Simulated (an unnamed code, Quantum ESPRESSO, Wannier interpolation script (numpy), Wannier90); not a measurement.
# NbH: spin Hall conductivity from Wannier functions, part 2 of 2

How well does NbH turn a charge current into a spin current?

unnamed code; PBE, plane waves, spinors with spin–orbit coupling; Wannier interpolation.

So far. Step 2 (The state with spin–orbit coupling): The run, held to time reversal, converged; its Fermi energy lies at 16.92 eV on this program's zero. Step 3 (Overlaps and projections): The run wrote the overlaps, projections and energies for the next step.

### 4. Sums over the zone

Level of this step: Wannier interpolation of PBE plane-wave DFT on spinors with spin-orbit coupling, PAW potentials; rigid bands, intrinsic parts (Wannier interpolation script (numpy)).

The spin Berry curvature peaks sharply where spin–orbit coupling splits states near the Fermi energy, so the sum is repeated on finer meshes, and a temperature smooths the occupation step.

A script picks the subspace from the projections, lowers the spread by a short descent, and takes spin and orbital operators from the orthonormalised projections. Pairs of states closer than 0.02 eV are damped in the spin and orbital sums (the key broadening serves the optics alone). Meshes are rounded to multiples of the Wannier mesh, and the results are averaged over the point group, which imposes its zeros and equalities. The tops of the windows are set anew from the energies on the Wannier mesh. 

Contents of berry.in:

```
seed = w
model = projections
fermi_energy = 16.91664
temperature = 100
threads = 2
electrons = 6
meshes = 30 30 30  72 72 72  102 102 102
reduce_mesh = true
outer_window = 7.18 64.32
frozen_window = 7.18 19.92
subspace_iterations = 15
spread_steps = 150
start = atomic
broadening = 0.1
bands_file = bands.tsv
path = 0 0 0  0 -0 0.5  0.25 0.25 0.25  0 0.5 -0  0 0 0  0.5 0.5 -0.5
check_window = 1.5
```

Run with:

```bash
python berry.py berry.in
```

The log of the run:

```text
Wannier interpolation of Berry-phase quantities

 bands 64, functions 20, k-points 216 (6 6 6), neighbours 12
 states in the outer window: 46 to 54; frozen: 4 to 12
 subspace: Omega_I = 17.2103 A^2 after 15 iterations; least singular value of the projections 4.25e-02; spread descent 47 steps; share on the trial orbitals 0.9842
 total spread 27.8665 A^2
   n      centre (A)                     spread (A^2)
   1    0.0000    0.0000    0.0000     1.8692
   2    0.0000    0.0000    0.0000     1.8692
   3    0.0000    0.0000    0.0000     1.9853
   4    0.0000    0.0000    0.0000     1.9853
   5    0.0000    0.0000    0.0000     1.9685
   6    0.0000    0.0000    0.0000     1.9685
[...]
sums are averaged over 32 operations of the point group (16 with time reversal)
 Fermi level of the model for 6 electrons at 100 K: 16.9500 eV (+33 meV from the typed one)

 bands on the path within 1.5 eV of the Fermi level: miss against the run's own, r.m.s. 12.4 meV, largest 57 meV (590 levels)
 model ready after 17 s

 anomalous Hall conductivity at the Fermi level (S/cm)
   mesh            T = 0: yz          zx          xy    |  T: yz          zx          xy       seconds   points summed
   30   30   30          0.0         0.0         0.0  |         0.0         0.0         0.0       8.4     27000
   72   72   72          0.0         0.0         0.0  |         0.0         0.0         0.0      11.0     35208
  102  102  102          0.0         0.0         0.0  |         0.0         0.0         0.0      26.9     87480
 mesh 30 30 30: spin Hall z:xy x:yz y:zx    -366.0    -566.5    -603.2; orbital    3736.3    4046.1    4547.1; Nernst   0.000   0.000   0.000
 mesh 72 72 72: spin Hall z:xy x:yz y:zx    -369.3    -576.6    -612.9; orbital    3734.8    4044.4    4544.7; Nernst   0.000   0.000   0.000
 mesh 102 102 102: spin Hall z:xy x:yz y:zx    -370.3    -575.8    -612.4; orbital    3730.3    4045.4    4547.3; Nernst   0.000   0.000   0.000
 largest part removed by the averaging on the shifted mesh 30 30 30 (noise of model and mesh): ahc 0, shc 17, ohc 111

 at the Fermi level, T = 100 K: states below 6.001, density of states 1.243 /eV a cell
[...]
plasma energies xx yy zz (eV):    6.549    6.549    5.687
[...]
spin Hall conductivity ((hbar/e) S/cm); rows current, columns field
   x         0.0        0.0        0.0
             0.0        0.0     -575.8
             0.0      612.4        0.0
   y         0.0        0.0      575.8
             0.0        0.0        0.0
          -612.4        0.0        0.0
   z         0.0     -370.3        0.0
           370.3        0.0        0.0
             0.0        0.0        0.0
 orbital (atom-centred) Hall conductivity ((hbar/e) S/cm); rows current, columns field
   x         0.0        0.0        0.0
             0.0        0.0     4045.4
             0.0    -4547.3        0.0
   y         0.0        0.0    -4045.4
             0.0        0.0        0.0
          4547.3        0.0        0.0
   z         0.0     3730.3        0.0
         -3730.3        0.0        0.0
             0.0        0.0        0.0
[...]
done after 63 s
```

It took 63 s on 2 threads of Arm Neoverse V2, shared host; peak memory 0.82 GiB.

Counting electrons on the dense mesh moves the Fermi energy by +33 meV from the typed one; the mesh and smearing of the self-consistent run and the miss of the model all enter. All sums of the script use the moved value.

The model follows the run's bands within 1.5 eV of the Fermi energy to 12 meV r.m.s. and 57 meV at worst, inside the 50 and 400 meV that were set as limits.

Wannier model against the run's bands. The electronic bands at the labelled points (eV, zero at the Fermi level of the self-consistent run; # counts the bands kept):

| point | #3 | #4 | #5 | #6 | #7 | #8 | #9 | #10 |
| --- | --- | --- | --- | --- | --- | --- | --- | --- |
| Γ | -0.74 | -0.74 | -0.68 | -0.68 | 0.65 | 0.65 | 0.96 | 0.96 |
| 0.53 of the way | -2.30 | -2.30 | -0.92 | -0.92 | 1.49 | 1.49 | 1.78 | 1.78 |
| X | -3.25 | -3.25 | 1.29 | 1.29 | 3.16 | 3.16 | 3.68 | 3.68 |
| 0.47 of the way | -2.94 | -2.94 | 0.04 | 0.04 | 2.58 | 2.58 | 3.74 | 3.74 |
| P | -1.86 | -1.86 | -1.78 | -1.78 | 1.02 | 1.02 | 3.80 | 3.80 |
| 0.47 of the way | -3.07 | -3.07 | -1.56 | -1.56 | 0.69 | 0.69 | 3.24 | 3.24 |
| N | -4.34 | -4.34 | -1.57 | -1.57 | -0.06 | -0.06 | 3.24 | 3.24 |
| 0.53 of the way | -1.71 | -1.71 | -0.80 | -0.80 | 0.52 | 0.52 | 1.54 | 1.54 |
| Γ | -0.74 | -0.74 | -0.68 | -0.68 | 0.65 | 0.65 | 0.96 | 0.96 |
| 0.47 of the way | -1.75 | -1.75 | 0.33 | 0.33 | 0.48 | 0.48 | 0.54 | 0.54 |
| M | -3.63 | -3.63 | 3.80 | 3.80 | 3.83 | 3.83 | 4.28 | 4.28 |

The same for DFT:

| point | #3 | #4 | #5 | #6 | #7 | #8 | #9 | #10 |
| --- | --- | --- | --- | --- | --- | --- | --- | --- |
| Γ | -0.74 | -0.74 | -0.68 | -0.68 | 0.65 | 0.65 | 0.96 | 0.96 |
| X | -3.25 | -3.25 | 1.29 | 1.29 | 3.09 | 3.09 | 3.65 | 3.65 |
| P | -1.86 | -1.86 | -1.78 | -1.78 | 1.08 | 1.08 | 3.67 | 3.67 |
| N | -4.34 | -4.34 | -1.57 | -1.57 | -0.06 | -0.06 | 3.17 | 3.17 |
| Γ | -0.74 | -0.74 | -0.68 | -0.68 | 0.65 | 0.65 | 0.96 | 0.96 |
| M | -3.63 | -3.63 | 3.66 | 3.66 | 3.67 | 3.67 | 4.21 | 4.21 |

On the meshes from coarse to fine the spin Hall component z:xy at 100 K reads -366, -369 and -370 (hbar/e) S/cm. The last step changes it by under 1 %, so at the Fermi energy the sum has settled for this model.

T = 100 K, mesh [102, 102, 102]. Table of spin Hall conductivity by shift of the Fermi energy, zero at the neutral filling; values in (hbar/e) S/cm:

| shift of the Fermi energy (eV) | z:xy | x:yz | y:zx |
| --- | --- | --- | --- |
| -1.50 | -74.5 | -93.2 | -91.7 |
| -1.40 | -72.5 | -111 | -110 |
| -1.35 | -71.5 | -158 | -159 |
| -1.25 | -83.3 | -93.8 | -93.1 |
| -1.20 | -89.7 | -92.5 | -91.6 |
| -1.10 | -107 | -105 | -104 |
| -1.00 | -135 | -127 | -125 |
| -0.95 | -155 | -142 | -139 |
| -0.85 | -226 | -185 | -179 |
| -0.75 | -445 | -267 | -248 |
| -0.70 | -523 | -352 | -327 |
| -0.60 | -475 | -630 | -607 |
| -0.55 | -483 | -723 | -703 |
| -0.45 | -640 | -810 | -799 |
| -0.35 | -765 | -869 | -874 |
| -0.30 | -773 | -858 | -873 |
| -0.20 | -684 | -830 | -865 |
| -0.10 | -494 | -751 | -788 |
| -0.05 | -426 | -669 | -705 |
| 0.00 | -370 | -576 | -612 |
| 0.05 | -311 | -474 | -510 |
| 0.10 | -250 | -428 | -462 |
| 0.20 | -180 | -351 | -378 |
| 0.30 | -171 | -294 | -310 |
| 0.35 | -186 | -266 | -276 |
| 0.45 | -240 | -232 | -241 |
| 0.55 | -309 | -209 | -201 |
| 0.60 | -402 | -201 | -190 |
| 0.70 | -625 | -255 | -245 |
| 0.75 | -590 | -238 | -227 |
| 0.85 | -256 | -195 | -171 |
| 0.95 | -162 | -169 | -139 |
| 1.00 | -133 | -160 | -128 |
| 1.10 | -97.8 | -151 | -118 |
| 1.20 | -66 | -154 | -120 |
| 1.25 | -50.4 | -164 | -134 |
| 1.35 | -23.8 | -260 | -225 |
| 1.40 | 10.8 | -406 | -369 |
| 1.50 | -20.8 | -272 | -237 |

The orbital current is built from atom-centred L of all projected shells; its size, and at times its sign, hang on that choice and on the model.

T = 100 K, mesh [102, 102, 102]. Table of orbital Hall conductivity by shift of the Fermi energy, zero at the neutral filling; values in (hbar/e) S/cm:

| shift of the Fermi energy (eV) | z:xy | x:yz | y:zx |
| --- | --- | --- | --- |
| -1.50 | 2937 | 2654 | 2286 |
| -1.40 | 3007 | 2790 | 2389 |
| -1.30 | 3124 | 2935 | 2459 |
| -1.20 | 3272 | 3162 | 2523 |
| -1.10 | 3435 | 3343 | 2599 |
| -1.00 | 3597 | 3501 | 2679 |
| -0.90 | 3747 | 3642 | 2758 |
| -0.80 | 3883 | 3757 | 2840 |
| -0.65 | 3986 | 3896 | 2890 |
| -0.55 | 3741 | 3959 | 2963 |
| -0.45 | 3648 | 3994 | 3194 |
| -0.35 | 3583 | 4000 | 3529 |
| -0.25 | 3611 | 3994 | 3947 |
| -0.15 | 3655 | 3982 | 4329 |
| -0.05 | 3696 | 3999 | 4505 |
| 0.00 | 3730 | 4045 | 4547 |
| 0.05 | 3770 | 4093 | 4581 |
| 0.15 | 3829 | 4177 | 4630 |
| 0.25 | 3840 | 4240 | 4714 |
| 0.35 | 3842 | 4281 | 4798 |
| 0.45 | 3854 | 4320 | 4847 |
| 0.55 | 4023 | 4361 | 4838 |
| 0.65 | 4373 | 4414 | 4792 |
| 0.80 | 5291 | 4516 | 4671 |
| 0.90 | 5790 | 4590 | 4578 |
| 1.00 | 6133 | 4671 | 4546 |
| 1.10 | 6373 | 4759 | 4589 |
| 1.20 | 6545 | 4855 | 4714 |
| 1.30 | 6745 | 4930 | 4715 |
| 1.40 | 6929 | 4981 | 4676 |
| 1.50 | 6918 | 5010 | 4727 |

Lorentzian half width 0.1 eV; sound only where both levels lie in the frozen window. The interband conductivity by photon energy:

| photon energy (eV) | Re xx = Re yy (S/cm) | Re zz (S/cm) |
| --- | --- | --- |
| 0.0000 | 1042 | 998 |
| 0.2500 | 1960 | 1721 |
| 0.5000 | 3312 | 2560 |
| 0.7500 | 4049 | 3586 |
| 1.0000 | 3914 | 5358 |
| 1.2500 | 3917 | 7749 |
| 1.5000 | 3996 | 8704 |
| 1.7500 | 4234 | 8572 |
| 2.0000 | 4411 | 8334 |
| 2.2500 | 4997 | 8584 |
| 2.5000 | 5309 | 6768 |
| 2.7500 | 5002 | 5873 |
| 3.0000 | 4959 | 5975 |
| 3.2500 | 4916 | 6225 |
| 3.5000 | 5055 | 6221 |
| 3.7500 | 5525 | 6312 |
| 4.0000 | 5740 | 6488 |
| 4.2500 | 6257 | 7000 |
| 4.5000 | 6763 | 7326 |
| 4.7500 | 6223 | 6337 |
| 5.0000 | 4294 | 4321 |
| 5.2500 | 3793 | 4060 |
| 5.5000 | 3807 | 4389 |
| 5.7500 | 4158 | 4939 |
| 6.0000 | 4091 | 5623 |

### 5. A variant

One choice of the model is changed to see whether the results hang on it: a long subspace iteration.

berry.in, as its differences from that of step 4:

```diff
@@ -6,3 +6,3 @@
 electrons = 6
-meshes = 30 30 30  72 72 72  102 102 102
+meshes = 30 30 30  72 72 72
 reduce_mesh = true
@@ -10,3 +10,2 @@
 frozen_window = 7.18 19.92
-subspace_iterations = 15
 spread_steps = 150
@@ -14,2 +13,3 @@
 broadening = 0.1
+subspace_iterations = 120
 bands_file = bands.tsv
```

Run with:

```bash
python berry.py berry.in
```

The log of the run:

```text
Wannier interpolation of Berry-phase quantities

 bands 64, functions 20, k-points 216 (6 6 6), neighbours 12
 states in the outer window: 46 to 54; frozen: 4 to 12
 subspace: Omega_I = 17.1548 A^2 after 120 iterations; least singular value of the projections 4.26e-02; spread descent 45 steps; share on the trial orbitals 0.9790
 total spread 27.6163 A^2
   n      centre (A)                     spread (A^2)
   1    0.0000    0.0000    0.0000     1.7951
   2    0.0000    0.0000    0.0000     1.7951
   3    0.0000    0.0000    0.0000     1.9483
   4    0.0000    0.0000    0.0000     1.9483
   5    0.0000    0.0000    0.0000     1.9268
   6    0.0000    0.0000    0.0000     1.9268
[...]
sums are averaged over 32 operations of the point group (16 with time reversal)
 Fermi level of the model for 6 electrons at 100 K: 16.9460 eV (+29 meV from the typed one)

 bands on the path within 1.5 eV of the Fermi level: miss against the run's own, r.m.s. 12.9 meV, largest 57 meV (590 levels)
 model ready after 35 s

 anomalous Hall conductivity at the Fermi level (S/cm)
   mesh            T = 0: yz          zx          xy    |  T: yz          zx          xy       seconds   points summed
   30   30   30          0.0         0.0         0.0  |         0.0         0.0         0.0       8.4     27000
   72   72   72          0.0         0.0         0.0  |         0.0         0.0         0.0      11.0     35208
 mesh 30 30 30: spin Hall z:xy x:yz y:zx    -372.7    -575.8    -612.3; orbital    3735.7    4097.5    4520.2; Nernst   0.000   0.000   0.000
 mesh 72 72 72: spin Hall z:xy x:yz y:zx    -375.6    -584.8    -621.0; orbital    3731.8    4097.7    4516.3; Nernst   0.000   0.000   0.000
 largest part removed by the averaging on the shifted mesh 30 30 30 (noise of model and mesh): ahc 0, shc 19, ohc 119

 at the Fermi level, T = 100 K: states below 5.995, density of states 1.239 /eV a cell
[...]
plasma energies xx yy zz (eV):    6.546    6.546    5.625
[...]
spin Hall conductivity ((hbar/e) S/cm); rows current, columns field
   x         0.0        0.0        0.0
             0.0        0.0     -584.8
             0.0      621.0        0.0
   y         0.0        0.0      584.8
             0.0        0.0        0.0
          -621.0        0.0        0.0
   z         0.0     -375.6        0.0
           375.6        0.0        0.0
             0.0        0.0        0.0
 orbital (atom-centred) Hall conductivity ((hbar/e) S/cm); rows current, columns field
   x         0.0        0.0        0.0
             0.0        0.0     4097.7
             0.0    -4516.3        0.0
   y         0.0        0.0    -4097.7
             0.0        0.0        0.0
          4516.3        0.0        0.0
   z         0.0     3731.8        0.0
         -3731.8        0.0        0.0
             0.0        0.0        0.0
[...]
done after 54 s
```

Run time: 55 s. Hardware: 2 threads; peak memory 0.82 GiB.

Read from the output:

* gauge-invariant spread: 17.15 Å²
* miss along the path near the Fermi energy, r.m.s.: 0.01290 eV
* miss along the path near the Fermi energy, largest: 0.05740 eV
* total spread: 27.62 Å²

On the same mesh the spin Hall value goes from -369 to -376 (hbar/e) S/cm, a change of 1.8 %, so on this mesh it hardly hangs on this choice.

### 6. A variant

One choice of the model is changed to see whether the results hang on it: neither subspace iterations nor spread descent (projections alone).

berry.in, as its differences from that of step 5:

```diff
@@ -10,6 +10,6 @@
 frozen_window = 7.18 19.92
-spread_steps = 150
 start = atomic
 broadening = 0.1
-subspace_iterations = 120
+spread_steps = 0
+subspace_iterations = 0
 bands_file = bands.tsv
```

Run with:

```bash
python berry.py berry.in
```

The log of the run:

```text
Wannier interpolation of Berry-phase quantities

 bands 64, functions 20, k-points 216 (6 6 6), neighbours 12
 states in the outer window: 46 to 54; frozen: 4 to 12
 subspace: Omega_I = 19.8177 A^2 [...]; least singular value of the projections 4.50e-02; [...]; share on the trial orbitals 0.9988
 total spread 35.9832 A^2
   n      centre (A)                     spread (A^2)
   1    0.0000    0.0000    0.0000     3.0113
   2    0.0000    0.0000    0.0000     3.0113
   3    0.0000    0.0000    0.0000     2.8354
   4    0.0000    0.0000    0.0000     2.8354
   5    0.0000    0.0000    0.0000     2.9382
   6    0.0000    0.0000    0.0000     2.9382
[...]
sums are averaged over 32 operations of the point group (16 with time reversal)
 Fermi level of the model for 6 electrons at 100 K: 16.9492 eV (+33 meV from the typed one)

 bands on the path within 1.5 eV of the Fermi level: miss against the run's own, r.m.s. 103.0 meV, largest 589 meV (588 levels)
 model ready after 4 s

 anomalous Hall conductivity at the Fermi level (S/cm)
   mesh            T = 0: yz          zx          xy    |  T: yz          zx          xy       seconds   points summed
   30   30   30          0.0         0.0         0.0  |         0.0         0.0         0.0       8.3     27000
   72   72   72          0.0         0.0         0.0  |         0.0         0.0         0.0      10.7     35208
 mesh 30 30 30: spin Hall z:xy x:yz y:zx    -377.7    -584.3    -620.7; orbital    3799.0    3908.3    4609.3; Nernst   0.000   0.000   0.000
 mesh 72 72 72: spin Hall z:xy x:yz y:zx    -379.0    -621.6    -656.5; orbital    3789.9    3904.7    4612.2; Nernst   0.000   0.000   0.000
 largest part removed by the averaging on the shifted mesh 30 30 30 (noise of model and mesh): ahc 0, shc 15, ohc 84

 at the Fermi level, T = 100 K: states below 5.997, density of states 1.247 /eV a cell
[...]
plasma energies xx yy zz (eV):    6.572    6.572    5.818
[...]
spin Hall conductivity ((hbar/e) S/cm); rows current, columns field
   x         0.0        0.0        0.0
             0.0        0.0     -621.6
             0.0      656.5        0.0
   y         0.0        0.0      621.6
             0.0        0.0        0.0
          -656.5        0.0        0.0
   z         0.0     -379.0        0.0
           379.0        0.0        0.0
             0.0        0.0        0.0
 orbital (atom-centred) Hall conductivity ((hbar/e) S/cm); rows current, columns field
   x         0.0        0.0        0.0
             0.0        0.0     3904.7
             0.0    -4612.2        0.0
   y         0.0        0.0    -3904.7
             0.0        0.0        0.0
          4612.2        0.0        0.0
   z         0.0     3789.9        0.0
         -3789.9        0.0        0.0
             0.0        0.0        0.0
[...]
done after 23 s
```

Run time: 23 s. Hardware: 2 threads; peak memory 0.82 GiB; 42 s of CPU time.

This step gave:

- gauge-invariant spread: 19.82 Å²
- miss along the path near the Fermi energy, r.m.s.: 0.1030 eV
- miss along the path near the Fermi energy, largest: 0.5886 eV
- total spread: 35.98 Å²

The miss along the path goes from 12 to 103 meV r.m.s. That is beyond the limits, so its sums don't count.

### 7. A check by hand

The volume an atom is 10.25 Å³, and its cube root, d = 2.17 Å, serves as a length scale. One conductance quantum over that length gives (e²/h)/d = 3.874×10⁻⁵ S / 2.17×10⁻⁸ cm = 1785 S/cm. The computed -370 (ħ/e) × S/cm is -0.21 of that. For a sample with a resistivity of 50 μΩ cm (σ = 2×10⁴ S/cm, a value assumed for the example) the spin Hall angle, θ = (2e/ħ) σ_s/σ, would be 2 × -370/20000 = -3.7 %; authors who leave out the factor 2 quote half of that.

### 8. Outcome

```yaml
spin_hall_conductivity_z_xy_spin_current_field_at_100_k: -370 (hbar/e) S/cm
orbital_hall_conductivity_z_xy_at_100_k_atom_centred_l_of_all_projected_shells: 3730 (hbar/e) S/cm
wannier_functions: 20, miss along the path 12 meV r.m.s. near the Fermi energy
```

In words: The spin Hall conductivity z:xy is -370 (hbar/e) S/cm. Within ±1.0 eV this spin Hall component is largest in size, about -773, with the Fermi energy shifted by -0.30 eV; away from zero shift the mesh wasn't checked. The largest component of the tensor is another one, x:zy with 612 on the last mesh and 613 on the one before. Only the intrinsic part is computed; wherever there are carriers, scattering adds side-jump and skew parts of either sign. The cell comes from a database of computed structures and need not be a phase that has been made.

[Logs and program files are shortened in this print: banners, set-up blocks, solver, clock and traceback lines can be left out without a mark of their own.]

[Logs are printed without paths, hosts, clocks, repeated set-up lines and the standing remarks that a program may print on its own settings, such as how far it seeks lower states.]

[Hosts, paths, dates, database ids (printed as entryN), source tags and the programs' standing remarks are cut or masked in the printed files.]

[Where a cell is said to come from a database of computed structures, the database is the Materials Project.]

[Lattice constants of own cells that a recipe calls measured were typed without a cited source.]

[This study's Quantum ESPRESSO runs used version 7.5.]
